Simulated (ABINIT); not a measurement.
# Quasiparticle gap of AlAs (F-43m) in ABINIT, part 2 of 2

Wanted: ground state, empty states, screening and self-energy for AlAs (F-43m).

ABINIT 10.8.3; PBE and many-body steps on it, plane waves. Known limits of the many-body steps: not at the basis limit; screening head approximate; no spin-orbit coupling; coarse k mesh.

So far. Step 3 (Empty states on the mesh, 4×4×4 mesh, 122 bands): On this mesh the gap is 1.436 eV. Step 4 (Screening, 4×4×4 mesh, 114 bands, screening to 182.3 eV): Local fields lower ε∞ by 11 %. On a Γ-centred mesh this coarse the value itself is usually too large, while a short band sum pulls it down.

## (5) Self-energy, 4×4×4 mesh, 114 bands, screening to 182.3 eV

The self-energy is evaluated for the states that the input lists, and the levels follow from it, in one-shot runs by the linearised quasiparticle equation.

This step: G0W0 on PBE, plane waves, norm-conserving pseudopotentials.

The input, run.abi:

```
acell 3*1.0 Angstrom
rprim 
  0.000000000000 2.830400000000 2.830400000000
  2.830400000000 0.000000000000 2.830400000000
  2.830400000000 2.830400000000 -0.000000000000
ntypat 2
znucl 13 33
natom 2
typat 1 2
xred 
  0.000000000000 0.000000000000 0.000000000000
  0.250000000000 0.250000000000 0.250000000000
pp_dirpath "pseudos"
pseudos "Al.upf, As.upf"
ecut 44
ngkpt 4 4 4
nshiftk 1
shiftk 0 0 0
kptopt 1
chksymbreak 0
istwfk *1
occopt 1
irdwfk 1
optdriver 4
nband 114
gwcalctyp 0
ecutsigx 44
symsigma 1
nkptgw 3
kptgw 
  0.0000000000 0.0000000000 0.0000000000
  0.5000000000 0.5000000000 0.0000000000
  0.5000000000 0.0000000000 0.0000000000
bdgw 
  11 17
  12 15
  12 16
ecuteps 6.7
irdscr 1
ppmodel 1
indata_prefix "in"
outdata_prefix "out"
tmpdata_prefix "tmp"
```

Command:

```bash
$ OMP_NUM_THREADS=1 mpirun -n 4 abinit run.abi > log
```

Numbers of over 12 decimals in the logs are rounded to 6 here.

Output:

```text
.Version 10.8.3 of ABINIT. v10.8.2 released Aug 2026.

 Symmetries : space group F-4 3 m (#216); Bravais cF (face-center cubic)
[... echo of the input left out ...]
== DATASET  1 ==================================================================
-   mpi_nproc: 4, omp_nthreads: 1 (-1 if OMP is not activated)

--- !DatasetInfo
iteration_state: {dtset: 1, }
dimensions: {natom: 2, nkpt: 8, mband: 114, nsppol: 1, nspinor: 1, nspden: 1, mpw: 4314, }
cutoff_energies: {ecut:  44.0, pawecutdg:  -1.0, }
electrons: {nelect:   2.60000000E+01, charge:   0.00000000E+00, occopt:   1.00000000E+00, tsmear:   1.00000000E-02, }

 SIGMA: Calculation of the GW corrections

 Based on a program developped by R.W. Godby, V. Olevano, G. Onida, and L. Reining.
 Incorporated in ABINIT by V. Olevano, G.-M. Rignanese, and M. Torrent.
.Using double precision arithmetic ; gwpc =  8

[... cell and pseudopotentials left out ...]
--------------------------------------------------------------------------------

 ==== K-mesh for the wavefunctions ====
 Number of points in the irreducible wedge :     8
[... list of points left out ...]
 Together with 24 symmetry operations and time-reversal symmetry
 yields    64 points in the full Brillouin Zone.

 ==== Q-mesh for screening function ====
 Number of points in the irreducible wedge :     8
[... list of points left out ...]
 Together with 24 symmetry operations and time-reversal symmetry
 yields    64 points in the full Brillouin Zone.

 vcoul_init : cutoff-mode = AUXILIARY_FUNCTION
 q-points for optical limit:   1
     1)      0.000010    0.000020    0.000030
 setmesh: FFT mesh size selected  =    45x   45x   45
          total number of points  =        91125

 Number of electrons calculated from density =   26.0000; Expected =   26.0000
 average of density, n =  0.084958
 r_s =    1.4111
 omega_plasma =   28.1162 [eV]

 === KS Band Gaps ===
  >>>> For spin  1
   Minimum direct gap =   2.0442 [eV], located at k-point      :   0.0000  0.0000  0.0000
   Fundamental gap    =   1.4358 [eV], Top of valence bands at :   0.0000  0.0000  0.0000
                                       Bottom of conduction at :   0.5000  0.5000  0.0000
 SIGMA fundamental parameters:
 PLASMON POLE MODEL  1
 number of plane-waves for SigmaX                 4279
 number of plane-waves for SigmaC and W            259
 number of plane-waves for wavefunctions          4279
 number of bands                                   114
 number of independent spin polarizations            1
 number of spinorial components                      1
 number of k-points in IBZ                           8
 number of q-points in IBZ                           8
 number of symmetry operations                      24
 number of k-points in BZ                           64
 number of q-points in BZ                           64
 number of frequencies for dSigma/dE                 9
 frequency step for dSigma/dE [eV]                0.25
 number of omega for Sigma on real axis              0
 max omega for Sigma on real axis  [eV]           0.00
 zcut for avoiding poles [eV]                     0.10

 EPSILON^-1 parameters (SCR file):
 dimension of the eps^-1 matrix on file            259
 dimension of the eps^-1 matrix used               259
 number of plane-waves for wavefunctions          4279
 number of bands                                   114
 number of q-points in IBZ                           8
 number of frequencies                               2
 number of real frequencies                          1
 number of imag frequencies                          1

 matrix elements of self-energy operator (all in [eV])

 Perturbative Calculation

--- !SelfEnergy_ee
iteration_state: {dtset: 1, }
kpoint     : [   0.000,    0.000,    0.000, ]
spin       : 1
KS_gap     :    2.044
QP_gap     :    2.762
Delta_QP_KS:    0.717
data: !SigmaeeData |
     Band     E0 <VxcDFT>   SigX SigC(E0)      Z dSigC/dE  Sig(E)    E-E0       E
       11   4.434 -13.057 -14.997   1.268   0.789  -0.267 -13.588  -0.531   3.903
       12   4.434 -13.057 -14.997   1.268   0.789  -0.267 -13.588  -0.531   3.903
       13   4.434 -13.057 -14.997   1.268   0.789  -0.267 -13.588  -0.531   3.903
       14   6.478 -11.857  -7.665  -3.958   0.798  -0.253 -11.671   0.187   6.665
       15   8.727  -9.563  -5.073  -4.372   0.791  -0.265  -9.470   0.094   8.821
       16   8.727  -9.563  -5.073  -4.372   0.791  -0.265  -9.470   0.094   8.821
       17   8.727  -9.563  -5.073  -4.372   0.791  -0.265  -9.470   0.094   8.821

--- !SelfEnergy_ee
iteration_state: {dtset: 1, }
kpoint     : [   0.500,    0.500,    0.000, ]
spin       : 1
KS_gap     :    3.609
QP_gap     :    4.270
Delta_QP_KS:    0.661
data: !SigmaeeData |
     Band     E0 <VxcDFT>   SigX SigC(E0)      Z dSigC/dE  Sig(E)    E-E0       E
       12   2.260 -11.610 -14.419   1.861   0.777  -0.287 -12.347  -0.736   1.524
       13   2.260 -11.610 -14.419   1.861   0.777  -0.287 -12.347  -0.736   1.524
       14   5.870  -8.423  -4.736  -3.780   0.806  -0.240  -8.498  -0.076   5.794
       15   6.735  -9.140  -5.244  -3.826   0.804  -0.245  -9.084   0.056   6.791

--- !SelfEnergy_ee
iteration_state: {dtset: 1, }
kpoint     : [   0.500,    0.000,    0.000, ]
spin       : 1
KS_gap     :    2.966
QP_gap     :    3.683
Delta_QP_KS:    0.717
data: !SigmaeeData |
     Band     E0 <VxcDFT>   SigX SigC(E0)      Z dSigC/dE  Sig(E)    E-E0       E
       12   3.608 -12.497 -14.766   1.481   0.784  -0.275 -13.115  -0.618   2.990
       13   3.608 -12.497 -14.766   1.481   0.784  -0.275 -13.115  -0.618   2.990
       14   6.575 -10.258  -6.228  -3.907   0.799  -0.251 -10.160   0.098   6.673
       15   9.120  -9.293  -4.710  -4.433   0.794  -0.259  -9.175   0.118   9.239
       16   9.120  -9.293  -4.710  -4.433   0.794  -0.259  -9.175   0.118   9.239

== END DATASET(S) ==============================================================
================================================================================

 -outvars: echo values of variables after computation  --------
           etotal      0.0000000000E+00
            nband         114
             nkpt           8
          spgroup         216
 [... the other variables as echoed above ...]

 Calculation completed.
```

The job ended after 17 s (4 MPI ranks of Arm Neoverse V2, shared host; peak memory 1 GiB).

Numbers from this step:

```yaml
g0w0_gap_on_the_points_computed: 1.891 eV
starting_gap_on_the_mesh: 1.436 eV
k_of_the_valence_top: 0, 0, 0
k_of_the_conduction_bottom: 0.5, 0.5, 0
z_at_the_valence_top: 0.789
z_at_the_conduction_bottom: 0.806
least_direct_g0w0_gap_on_the_computed_points: 2.762 eV
```

The gap on the mesh goes from 1.44 eV to 1.89 eV, a correction of +0.46 eV.

Limits: finite bands, cutoff and mesh; screening head approximate; no spin-orbit coupling; coarse k mesh. v1 is the top filled band, c1 the lowest empty one. Levels before and after the correction, in eV, zero at the valence-band top of each column:

```
           conduction bottom  valence top
Kohn-Sham               1.44         0.00
     G0W0               1.89         0.00
```

```csv
,level,energy (eV)
Kohn-Sham,Γ v3-v1,0.000
Kohn-Sham,Γ c1,2.044
Kohn-Sham,Γ c2-c4,4.293
Kohn-Sham,(0.5 0.5 0) v2-v1,-2.173
Kohn-Sham,(0.5 0.5 0) c1,1.436
Kohn-Sham,(0.5 0.5 0) c2,2.301
G0W0,Γ v3-v1,0.000
G0W0,Γ c1,2.762
G0W0,Γ c2-c4,4.918
G0W0,(0.5 0.5 0) v2-v1,-2.379
G0W0,(0.5 0.5 0) c1,1.891
G0W0,(0.5 0.5 0) c2,2.888
```

## (6) Where the time went

Times are wall times on 4 MPI ranks of Arm Neoverse V2, shared host, good to a factor of about two.

```csv
step,time,share,memory (GiB)
ground state,12 s,7 %,0.35
empty states on the mesh,97 s,62 %,4.2
screening,31 s,20 %,1.0
self-energy,17 s,11 %,1.0
```

## (7) Results

```yaml
pbe_gap: 1.44 eV, indirect
g0w0_gap_on_the_mesh: 1.89 eV
gw_settings: 4×4×4 mesh, 114 bands, screening to 182.3 eV, Godby-Needs plasmon pole
known_limits: not at the basis limit; screening head approximate; no spin-orbit coupling; coarse k mesh
```

G0W0 moves the gap on the mesh from 1.44 eV to 1.89 eV (+0.46 eV), with Z of 0.79 and 0.81 at the edges. Local fields lower the RPA ε∞ on this mesh from 18.62 to 16.56; a Γ-centred mesh this coarse tends to raise both, most where the direct gap is narrow, while a short band sum lowers them. Only 3 of the mesh's irreducible points were corrected, so a valley elsewhere could overtake. The dearest step here is «empty states on the mesh». Against experiment, by G0W0@PBE: the direct gap of 2.76 eV lies −0.26 eV from the measured 3.018 eV (direct, 300 K, quoted 2023). An exciton line or allowed optical edge lies below the quasiparticle gap by the binding energy; a forbidden edge can push the onset above it. The calculation has static nuclei and no excitons; a measured gap holds zero-point and thermal motion, which mostly lowers it. Bands and cutoff are finite, so the gap is not at the basis limit. The miss can reach some tenths of an eV and take either sign; the mesh is an error of its own. In the G0W0 run levels were corrected at 3 k points alone, so a gap called «on the mesh» is the least over those, and an edge elsewhere would be missed. The 4×4×4 mesh is coarse for this cell, which bears on the long-range parts of exchange and screening. The long-wavelength limit of the screening leaves out the non-local commutator, which shifts ε∞. The many-body steps are scalar-relativistic: spin-orbit coupling is not in them.

[Paths, hosts, dates, memory and timing lines, banners, echoed tables and standing remarks are left out of the program output.]

[Logs are printed without paths, hosts, clocks, repeated set-up lines and the standing remarks that a program may print on its own settings, such as how far it seeks lower states.]

[Runs of the session that timed out or met a known fault of the program may be left out.]

[Hosts, paths, dates, database ids (printed as entryN), source tags and the programs' standing remarks are cut or masked in the printed files.]

[G0W0 gaps are taken among the corrected bands and points alone; a level outside them can change the order at an edge.]

[Where the unnamed code stands beside ABINIT at settings called matched, ABINIT's density can come from a denser mesh and the files from another edition; pairs whose starting gaps differed by over 0.03 eV were left out, so agreement reads better than it is.]
